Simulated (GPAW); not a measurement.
## Cost against accuracy in the optics of CaS (Oldhamite)

Aim: to see which settings the spectrum of CaS (Oldhamite) depends on, and what each costs. The cell comes from an older database entry, whose edges can differ from later determinations, mostly by under a per cent.

Program: GPAW 26.7.0. Level of theory: DFT, RPBE, plane-wave PAW (GPAW data sets), scalar-relativistic, RPA, optical limit. Results are calculated unless marked as measured.

The database entry behind the starting cell differs from later determinations by our own check (0.1 to 0.3 % short, probably kX units), so it need not match the best structure at ambient conditions.

**1. Set-up**

Symmetry: Fm-3m, No. 225, cubic system. Conventional cell: a = 5.686 Å, b = 5.686 Å, c = 5.686 Å, α = 90.00°, β = 90.00°, γ = 90.00°. Nearest to Ca lie 6 S at 2.84 Å. Nearest to S lie 6 Ca at 2.84 Å. Farther neighbours and most contacts between anions are not listed.

**2. Ground state**

First the ground state: is it a metal or has it a gap?

This step: DFT, RPBE, plane-wave PAW (GPAW data sets), scalar-relativistic, ground state (GPAW 26.7.0).

Input file gs.py:

```python
from ase import Atoms
from ase.dft.bandgap import bandgap
from gpaw import GPAW, PW, FermiDirac

atoms = Atoms(['Ca', 'S'],
              cell=[[0.000000000000, 2.843000000000, 2.843000000000],
                    [2.843000000000, 0.000000000000, 2.843000000000],
                    [2.843000000000, 2.843000000000, 0.000000000000]],
              scaled_positions=[[0.000000000000, 0.000000000000, 0.000000000000],
                                [0.500000000000, 0.500000000000, 0.500000000000]],
              pbc=[True, True, True])
atoms.calc = GPAW(mode=PW(400), xc='RPBE', kpts={'size': (7, 7, 7), 'gamma': True},
                  occupations=FermiDirac(0.05), maxiter=150, txt='gs.txt')
print('energy (eV)', atoms.get_potential_energy())
print('Fermi level (eV)', atoms.calc.get_fermi_level())
print('valence electrons', atoms.calc.get_number_of_electrons())
print('gap (eV)', bandgap(atoms.calc, output=None)[0])
print('direct gap (eV)', bandgap(atoms.calc, direct=True, output=None)[0])
atoms.calc.write('gs.gpw')
```

Started as:

```
OMP_NUM_THREADS=1 python gs.py
```

Numbers of over 12 decimals in the logs are rounded to 6 here.

The log of the run:

```text
__  _  _
 | _ |_)|_||  |
 |__||  | ||/\| - 26.7.0

Versions:
  Python: 3.12.14
  ASE:    3.29.0
  Numpy:  2.5.5
  Scipy:  1.18.1
  Libxc:  7.0.0

Input parameters:
  mode=PW(ecut=400.0),
  kpts=MonkhorstPack(size=(7, 7, 7), gamma=True),
  maxiter=150,
  occupations=Occupations(name='fermi-dirac', width=0.05, fixmagmom=False),
  xc=XC(name='RPBE')

Diagonalizing LCAO Hamiltonian
Converting LCAO to pw mode

[...]
|          7 |         4.332 |     2.000 |
|          8 |         8.711 |     0.000 |

Gap: 3.006 eV
Transition (v -> c):
  (s=0, k=0, n=7, [0.00, 0.00, 0.00]) -> (s=0, k=15, n=8, [0.43, 0.43, -0.14])
Direct/indirect transitions are different
Direct gap: 3.891 eV
Transition at: (s=0, k=15, n=7, [0.43, 0.43, -0.14])

--- standard output ---
energy (eV) -9.818407
Fermi level (eV) 5.920228
valence electrons 16.0
gap (eV) 3.006141
direct gap (eV) 3.891254
[key lines of the parts left out:]
Converged in 10 steps
Free energy:      -9.818407
dipole moment: (-18.768664, -18.768664, -18.768664)  # |e|*Ang
```

Run time: 4.3 s. Hardware: 1 thread of Arm Neoverse V1, shared host; peak memory 0.15 GiB.

Numbers from this step:

```
energy                 : -9.818 eV
Fermi energy           : 5.920 eV
gap on the k-mesh      : 3.006 eV
direct gap on the mesh : 3.891 eV
electrons              : 16
```

There is a gap, 3.01 eV on this mesh (points off the mesh can give less), so no carriers' term is needed.

**3. Bands for the response**

At the fixed density, many empty bands are solved on the mesh of the response, since the spectrum sums over them.

This step: DFT, RPBE, plane-wave PAW (GPAW data sets), scalar-relativistic, bands at fixed density (GPAW 26.7.0).

Input file nscf.py:

```python
from ase.dft.bandgap import bandgap
from gpaw import GPAW, FermiDirac

calc = GPAW('gs.gpw').fixed_density(kpts={'size': (16, 16, 16), 'gamma': True}, nbands=38, convergence={'bands': 32},
                                    occupations=FermiDirac(0.001), txt='nscf.txt')
print('gap (eV)', bandgap(calc, output=None)[0])
print('direct gap (eV)', bandgap(calc, direct=True, output=None)[0])
print('top band over the Fermi level (eV)', min(calc.get_eigenvalues(kpt=k)[31] for k in range(len(calc.get_ibz_k_points()))) - calc.get_fermi_level())
calc.write('full.gpw', mode='all')
```

Started as:

```
OMP_NUM_THREADS=1 python nscf.py
```

The log of the run:

```text
Diagonalizing LCAO Hamiltonian
Converting LCAO to pw mode
convergence criteria:
- Maximum integral of absolute [eigenst]ate change: 4e-08 eV^2 / valence electron
maximum number of iterations: 150

SCF iterations
|iter     |      energy | eigst |  dens |
|iter:   1||             | +3.47 |       |
|iter:   2||             | +1.82 |       |
|iter:   3||             | +0.20 |       |
[...]
|iter:  10||             | -6.60 |       |
|iter:  11||             | -7.21 |       |
|iter:  12||             | -7.71c|       |
SCF steps: 12
  __  _  _
 | _ |_)|_||  |
 |__||  | ||/\| - 26.7.0

Versions:
  Python: 3.12.14
  ASE:    3.29.0
  Numpy:  2.5.5
  Scipy:  1.18.1
  Libxc:  7.0.0

Input parameters:
  mode=PW(ecut=400.0),
  convergence={'bands': 32},
  gpts=array([20, 20, 20]),
  kpts=MonkhorstPack(size=(16, 16, 16), gamma=True),
  maxiter=150,
  nbands=38,
  occupations=Occupations(name='fermi-dirac', width=0.001, fixmagmom=False),
  parallel={},
  xc=XC(name='RPBE')

--- standard output ---
gap (eV) 2.497014
direct gap (eV) 3.298585
top band over the Fermi level (eV) 25.783176
```

Elapsed: 81 s, on 1 thread; peak memory 0.24 GiB.

This step gave:

| Quantity | Value |
| --- | --- |
| gap on the k-mesh | 2.497 eV |
| direct gap on the mesh | 3.299 eV |

**4. Dielectric function, RPA**

Local fields let the induced charge screen the field inside the cell, which as a rule lowers ε, most along directions where the density is uneven.

This step: DFT, RPBE, plane-wave PAW (GPAW data sets), scalar-relativistic, RPA, optical limit (GPAW 26.7.0).

Input file df.py:

```python
from gpaw.response.df import DielectricFunction

df = DielectricFunction('full.gpw', frequencies={'type': 'nonlinear', 'domega0': 0.03, 'omega2': 8},
                        ecut=30,
                        eta=0.15,
                        nbands=32,
                        txt='df.txt')
for direction in ['x']:
    df.get_dielectric_function(xc='RPA', direction=direction, filename=f'df_{direction}.csv')
```

Started as:

```
OMP_NUM_THREADS=1 python df.py
```

The log of the run:

```text
Using integrator: PointIntegrator
NonLinearFrequencyDescriptor(from 0.000 to 70.925 eV, 507 points)
Nonperiodic BCs:  [False False False]
Using integrator: PointIntegrator
NonLinearFrequencyDescriptor(from 0.000 to 70.925 eV, 507 points)
Nonperiodic BCs:  [False False False]

Calculating chi0 body with:
    Ground state adapter containing:
    Number of spins: 1
    Number of kpoints: 4096
    Number of irreducible kpoints: 145
    Number of completely occupied states: 8
    Number of partially occupied states: 8

    Linear response parametrization:
    q_c: [0.0, 0.0, 0.0]
[...]
Calculating chi0 optical extensions with:
    Ground state adapter containing:
    Number of spins: 1
    Number of kpoints: 4096
    Number of irreducible kpoints: 145
    Number of completely occupied states: 8
    Number of partially occupied states: 8

    Linear response parametrization:
    Number of frequency points: 507
    Planewave cutoff: 30.0
    Number of bands: 32
    Number of planewaves: 15
    Broadening (eta): 0.15
Integrating chi0 head and wings.

Symmetries of q_c:
    Direct symmetries (Uq -> q): 48
    Indirect symmetries (TUq -> q): 0
In total 48 allowed symmetries.

145 groups of equivalent kpoints. 96.4599609375% reduction.

Integral kind: spectral function wings
```

Wall time 12 s (1 thread); peak memory 0.23 GiB.

Read-outs, printed or worked out from the files:

- electronic dielectric constant ε∞, mean over x, y and z (by symmetry where fewer were run): 4.543
- main peak of Im epsilon, first axis: 6.257 eV

Values under the direct gap are tails of Lorentzian lines. Im ε, E ∥ x against photon energy; read off at these points:

photon energy (eV), Im ε, E ∥ x and a bar:
```
     0.00       0.00 
     0.50       0.01 
     1.00       0.03 
     1.50       0.05 
     2.00       0.08 
     2.50       0.14 #
     3.00       0.31 #
     3.50       1.46 #######
     4.00       2.54 ############
     4.50       3.73 ##################
     5.00       4.60 ######################
     5.50       5.09 ########################
     6.00       5.27 #########################
     6.28       6.23 ##############################
     6.50       5.50 ##########################
     7.00       5.58 ###########################
     7.50       5.90 ############################
     8.00       5.17 #########################
     8.50       3.64 ##################
     9.00       3.22 ################
     9.50       2.07 ##########
    10.00       1.40 #######
    10.50       1.38 #######
    11.00       1.33 ######
    11.50       1.59 ########
    12.00       1.78 #########
    12.26       2.00 ##########
    12.50       1.82 #########
    13.00       1.25 ######
    13.50       1.07 #####
    14.00       0.87 ####
    14.50       0.88 ####
    15.00       0.74 ####
    15.50       0.66 ###
    16.00       0.75 ####
    16.50       0.68 ###
    17.00       0.92 ####
    17.50       0.95 #####
    18.00       0.63 ###
    18.50       0.53 ###
    19.00       0.59 ###
    19.50       0.47 ##
```

The Im ε, E ∥ x has its highest peak at 6.28 eV. 

**5. Fewer bands**

Against step 4, at the same geometry, the band count changes.

How many empty bands does the window need?

df.py: that of step 4 with these lines changed.

```diff
@@ -5,3 +5,3 @@
                         eta=0.15,
-                        nbands=32,
+                        nbands=16,
                         txt='df.txt')
```

Started as:

```
OMP_NUM_THREADS=1 python df.py
```

The log of the run:

```text
Using integrator: PointIntegrator
NonLinearFrequencyDescriptor(from 0.000 to 52.646 eV, 472 points)
Nonperiodic BCs:  [False False False]
Using integrator: PointIntegrator
NonLinearFrequencyDescriptor(from 0.000 to 52.646 eV, 472 points)
Nonperiodic BCs:  [False False False]

Calculating chi0 body with:
    Ground state adapter containing:
    Number of spins: 1
    Number of kpoints: 4096
    Number of irreducible kpoints: 145
    Number of completely occupied states: 8
    Number of partially occupied states: 8

    Linear response parametrization:
    q_c: [0.0, 0.0, 0.0]
[...]
Calculating chi0 optical extensions with:
    Ground state adapter containing:
    Number of spins: 1
    Number of kpoints: 4096
    Number of irreducible kpoints: 145
    Number of completely occupied states: 8
    Number of partially occupied states: 8

    Linear response parametrization:
    Number of frequency points: 472
    Planewave cutoff: 30.0
    Number of bands: 16
    Number of planewaves: 15
    Broadening (eta): 0.15
Integrating chi0 head and wings.

Symmetries of q_c:
    Direct symmetries (Uq -> q): 48
    Indirect symmetries (TUq -> q): 0
In total 48 allowed symmetries.

145 groups of equivalent kpoints. 96.4599609375% reduction.

Integral kind: spectral function wings
```

Elapsed: 7 s, on 1 thread; peak memory 0.23 GiB.

Read-outs, printed or worked out from the files:

```
electronic dielectric constant ε∞, mean over x, y and z (by symmetry where fewer were run) : 4.459
main peak of Im epsilon, first axis                                                        : 6.267 eV
```

The runs together. The Im ε by photon energy; read off at these points:

| photon energy (eV) | base run | fewer bands |
| --- | --- | --- |
| 0.00 | 0 | 0 |
| 0.50 | 0.0145 | 0.0143 |
| 1.00 | 0.0309 | 0.0303 |
| 1.50 | 0.0519 | 0.0509 |
| 2.00 | 0.0831 | 0.0813 |
| 2.50 | 0.140 | 0.136 |
| 3.00 | 0.307 | 0.296 |
| 3.50 | 1.46 | 1.38 |
| 4.00 | 2.54 | 2.41 |
| 4.50 | 3.73 | 3.61 |
| 5.00 | 4.60 | 4.49 |
| 5.50 | 5.09 | 4.97 |
| 6.00 | 5.27 | 5.19 |
| 6.28 | 6.23 | 6.18 |
| 6.50 | 5.50 | 5.48 |
| 7.00 | 5.58 | 5.61 |
| 7.50 | 5.90 | 5.99 |
| 8.00 | 5.17 | 5.36 |
| 8.50 | 3.64 | 3.94 |
| 9.00 | 3.22 | 3.55 |
| 9.50 | 2.07 | 2.41 |
| 10.00 | 1.40 | 1.62 |
| 10.50 | 1.38 | 1.63 |
| 11.00 | 1.33 | 1.74 |
| 11.50 | 1.59 | 2.25 |
| 12.00 | 1.78 | 2.89 |
| 12.26 | 2.00 | - |
| 12.50 | 1.82 | - |
| 13.00 | 1.25 | - |
| 13.50 | 1.07 | - |
| 14.00 | 0.874 | - |
| 14.50 | 0.884 | - |
| 15.00 | 0.735 | - |
| 15.50 | 0.661 | - |
| 16.00 | 0.753 | - |
| 16.50 | 0.676 | - |
| 17.00 | 0.920 | - |
| 17.50 | 0.946 | - |
| 18.00 | 0.629 | - |
| 18.50 | 0.527 | - |
| 19.00 | 0.591 | - |
| 19.50 | 0.471 | - |

ε∞ goes from 4.54 to 4.46 and the main peak hardly moves (6.257 to 6.267 eV), at about the same cost with the bands' step included (this step alone took 7 s, against 12 s).

The Im ε (base run) has its highest peak at 6.28 eV. 

**6. Broadening, 0.5 eV**

The broadening is typed; it stands in for lifetimes and for the finite mesh, and it sets peak heights.

df.py: that of step 5 with these lines changed.

```diff
@@ -4,4 +4,4 @@
                         ecut=30,
-                        eta=0.15,
-                        nbands=16,
+                        eta=0.5,
+                        nbands=32,
                         txt='df.txt')
```

Started as:

```
OMP_NUM_THREADS=1 python df.py
```

The log of the run:

```text
Using integrator: PointIntegrator
NonLinearFrequencyDescriptor(from 0.000 to 70.925 eV, 507 points)
Nonperiodic BCs:  [False False False]
Using integrator: PointIntegrator
NonLinearFrequencyDescriptor(from 0.000 to 70.925 eV, 507 points)
Nonperiodic BCs:  [False False False]

Calculating chi0 body with:
    Ground state adapter containing:
    Number of spins: 1
    Number of kpoints: 4096
    Number of irreducible kpoints: 145
    Number of completely occupied states: 8
    Number of partially occupied states: 8

    Linear response parametrization:
    q_c: [0.0, 0.0, 0.0]
[...]
Calculating chi0 optical extensions with:
    Ground state adapter containing:
    Number of spins: 1
    Number of kpoints: 4096
    Number of irreducible kpoints: 145
    Number of completely occupied states: 8
    Number of partially occupied states: 8

    Linear response parametrization:
    Number of frequency points: 507
    Planewave cutoff: 30.0
    Number of bands: 32
    Number of planewaves: 15
    Broadening (eta): 0.5
Integrating chi0 head and wings.

Symmetries of q_c:
    Direct symmetries (Uq -> q): 48
    Indirect symmetries (TUq -> q): 0
In total 48 allowed symmetries.

145 groups of equivalent kpoints. 96.4599609375% reduction.

Integral kind: spectral function wings
```

Wall time 12 s (1 thread); peak memory 0.23 GiB.

This step gave:

```
electronic dielectric constant ε∞, mean over x, y and z (by symmetry where fewer were run) : 4.521
main peak of Im epsilon, first axis                                                        : 6.418 eV
```

The runs together. Table of Im ε by photon energy; read off at these points:

| photon energy (eV) | base run | broadening, 0.5 eV |
| --- | --- | --- |
| 0.00 | 0 | 0 |
| 0.50 | 0.0145 | 0.0474 |
| 1.00 | 0.0309 | 0.101 |
| 1.50 | 0.0519 | 0.168 |
| 2.00 | 0.0831 | 0.266 |
| 2.50 | 0.140 | 0.432 |
| 3.00 | 0.307 | 0.785 |
| 3.50 | 1.46 | 1.54 |
| 4.00 | 2.54 | 2.43 |
| 4.50 | 3.73 | 3.28 |
| 5.00 | 4.60 | 4.01 |
| 5.50 | 5.09 | 4.55 |
| 6.00 | 5.27 | 4.92 |
| 6.28 | 6.23 | 5.08 |
| 6.50 | 5.50 | 5.09 |
| 7.00 | 5.58 | 5.05 |
| 7.50 | 5.90 | 4.97 |
| 8.00 | 5.17 | 4.49 |
| 8.50 | 3.64 | 3.66 |
| 9.00 | 3.22 | 2.96 |
| 9.50 | 2.07 | 2.23 |
| 10.00 | 1.40 | 1.74 |
| 10.50 | 1.38 | 1.57 |
| 11.00 | 1.33 | 1.52 |
| 11.50 | 1.59 | 1.58 |
| 12.00 | 1.78 | 1.66 |
| 12.26 | 2.00 | 1.67 |
| 12.50 | 1.82 | 1.60 |
| 13.00 | 1.25 | 1.33 |
| 13.50 | 1.07 | 1.12 |
| 14.00 | 0.874 | 0.981 |
| 14.50 | 0.884 | 0.904 |
| 15.00 | 0.735 | 0.812 |
| 15.50 | 0.661 | 0.756 |
| 16.00 | 0.753 | 0.767 |
| 16.50 | 0.676 | 0.765 |
| 17.00 | 0.920 | 0.830 |
| 17.50 | 0.946 | 0.812 |
| 18.00 | 0.629 | 0.669 |
| 18.50 | 0.527 | 0.586 |
| 19.00 | 0.591 | 0.553 |
| 19.50 | 0.471 | 0.496 |

ε∞ goes from 4.54 to 4.52 and the main peak goes from 6.26 to 6.42 eV, at about the same cost with the bands' step included (this step alone took 12 s, against 12 s).

The Im ε (base run) has its highest peak at 6.28 eV. 

**7. Tetrahedron sum**

Tetrahedron integration interpolates energies linearly between mesh points.

df.py: that of step 6 with these lines changed.

```diff
@@ -4,4 +4,5 @@
                         ecut=30,
-                        eta=0.5,
+                        eta=0.15,
                         nbands=32,
+                        integrationmode='tetrahedron integration',
                         txt='df.txt')
```

Started as:

```
OMP_NUM_THREADS=1 python df.py
```

The log of the run:

```text
Using integrator: TetrahedronIntegrator
NonLinearFrequencyDescriptor(from 0.000 to 70.925 eV, 507 points)
Nonperiodic BCs:  [False False False]
Using integrator: TetrahedronIntegrator
NonLinearFrequencyDescriptor(from 0.000 to 70.925 eV, 507 points)
Nonperiodic BCs:  [False False False]

Calculating chi0 body with:
    Ground state adapter containing:
    Number of spins: 1
    Number of kpoints: 4096
    Number of irreducible kpoints: 145
    Number of completely occupied states: 8
    Number of partially occupied states: 8

    Linear response parametrization:
[...]
Calculating chi0 optical extensions with:
    Ground state adapter containing:
    Number of spins: 1
    Number of kpoints: 4096
    Number of irreducible kpoints: 145
    Number of completely occupied states: 8
    Number of partially occupied states: 8

    Linear response parametrization:
    Number of frequency points: 507
    Planewave cutoff: 30.0
    Number of bands: 32
    Number of planewaves: 15
    Broadening (eta): 0.15
Integrating chi0 head and wings.

Symmetries of q_c:
    Direct symmetries (Uq -> q): 48
    Indirect symmetries (TUq -> q): 0
In total 48 allowed symmetries.

145 groups of equivalent kpoints. 96.4599609375% reduction.
```

Elapsed: 15 s, on 1 thread; peak memory 0.24 GiB.

This step gave:

```
electronic dielectric constant ε∞, mean over x, y and z (by symmetry where fewer were run) : 4.534
main peak of Im epsilon, first axis                                                        : 7.552 eV
```

The tetrahedron sum gives smoother curves; where it departs from the point sum, at least one of the two isn't converged on this mesh.

The runs together. Table of Im ε by photon energy; read off at these points:

| photon energy (eV) | base run | tetrahedron sum |
| --- | --- | --- |
| 0.00 | 0 | 0 |
| 0.50 | 0.0145 | 0.0142 |
| 1.00 | 0.0309 | 0.0302 |
| 1.50 | 0.0519 | 0.0505 |
| 2.00 | 0.0831 | 0.0802 |
| 2.50 | 0.140 | 0.133 |
| 3.00 | 0.307 | 0.273 |
| 3.50 | 1.46 | 1.27 |
| 4.00 | 2.54 | 2.49 |
| 4.50 | 3.73 | 3.62 |
| 5.00 | 4.60 | 4.48 |
| 5.50 | 5.09 | 5.12 |
| 6.00 | 5.27 | 5.71 |
| 6.28 | 6.23 | 5.92 |
| 6.50 | 5.50 | 5.72 |
| 7.00 | 5.58 | 5.72 |
| 7.50 | 5.90 | 5.95 |
| 8.00 | 5.17 | 5.18 |
| 8.50 | 3.64 | 3.65 |
| 9.00 | 3.22 | 3.18 |
| 9.50 | 2.07 | 2.06 |
| 10.00 | 1.40 | 1.31 |
| 10.50 | 1.38 | 1.45 |
| 11.00 | 1.33 | 1.34 |
| 11.50 | 1.59 | 1.55 |
| 12.00 | 1.78 | 1.81 |
| 12.26 | 2.00 | 1.97 |
| 12.50 | 1.82 | 1.86 |
| 13.00 | 1.25 | 1.26 |
| 13.50 | 1.07 | 1.09 |
| 14.00 | 0.874 | 0.865 |
| 14.50 | 0.884 | 0.902 |
| 15.00 | 0.735 | 0.735 |
| 15.50 | 0.661 | 0.650 |
| 16.00 | 0.753 | 0.789 |
| 16.50 | 0.676 | 0.684 |
| 17.00 | 0.920 | 0.940 |
| 17.50 | 0.946 | 0.924 |
| 18.00 | 0.629 | 0.621 |
| 18.50 | 0.527 | 0.524 |
| 19.00 | 0.591 | 0.573 |
| 19.50 | 0.471 | 0.471 |

ε∞ hardly moves (4.543 to 4.534) and the main peak, at 6.26 eV before, now lies at 7.55 eV (another peak of like height takes the lead), at about the same cost with the bands' step included (this step alone took 15 s, against 12 s).

**8. Runs side by side**

Times include the step that made the bands; memory is that of the last step alone.

Times are for 1 thread of Arm Neoverse V1, shared host. The runs compared:

| no. | run | main peak of Im epsilon, first axis (eV) | electronic dielectric constant ε∞, mean over x, y and z (by symmetry where fewer were run) | time | memory (GiB) |
| --- | --- | --- | --- | --- | --- |
| 1 | dielectric function, RPA | 6.257 | 4.543 | 93 s | 0.23 |
| 2 | fewer bands | 6.267 | 4.459 | 88 s | 0.23 |
| 3 | broadening, 0.5 eV | 6.418 | 4.521 | 92 s | 0.23 |
| 4 | tetrahedron sum | 7.552 | 4.534 | 95 s | 0.24 |

**9. Summary of results**

```yaml
electronic_dielectric_constant_eps_infinity_mean_over_x_y_and_z_by_symmetry_where_fewer_were_run_rpa: 4.54
main_peak_of_im_epsilon_first_axis: 6.26 eV
```

ε∞ moves most in “fewer bands” (-2 %). It changes by under 1 % in “broadening, 0.5 eV” and “tetrahedron sum”. On the mesh the gap is 2.50 eV and the least direct gap 3.30 eV, so on this mesh the band edges lie at different points. Excitons and phonon-assisted transitions are missing; RPBE gaps are as a rule too small, which pulls the onset down and ε∞ up. The sum runs over mesh points, so small or evenly spaced maxima can still be ripples of the mesh.

[Machine, clock and banner lines and Python warnings are left out of the logs.]

[Logs are printed without paths, hosts, clocks, repeated set-up lines and the standing remarks that a program may print on its own settings, such as how far it seeks lower states.]

[Hosts, paths, dates, database ids (printed as entryN), source tags and the programs' standing remarks are cut or masked in the printed files.]
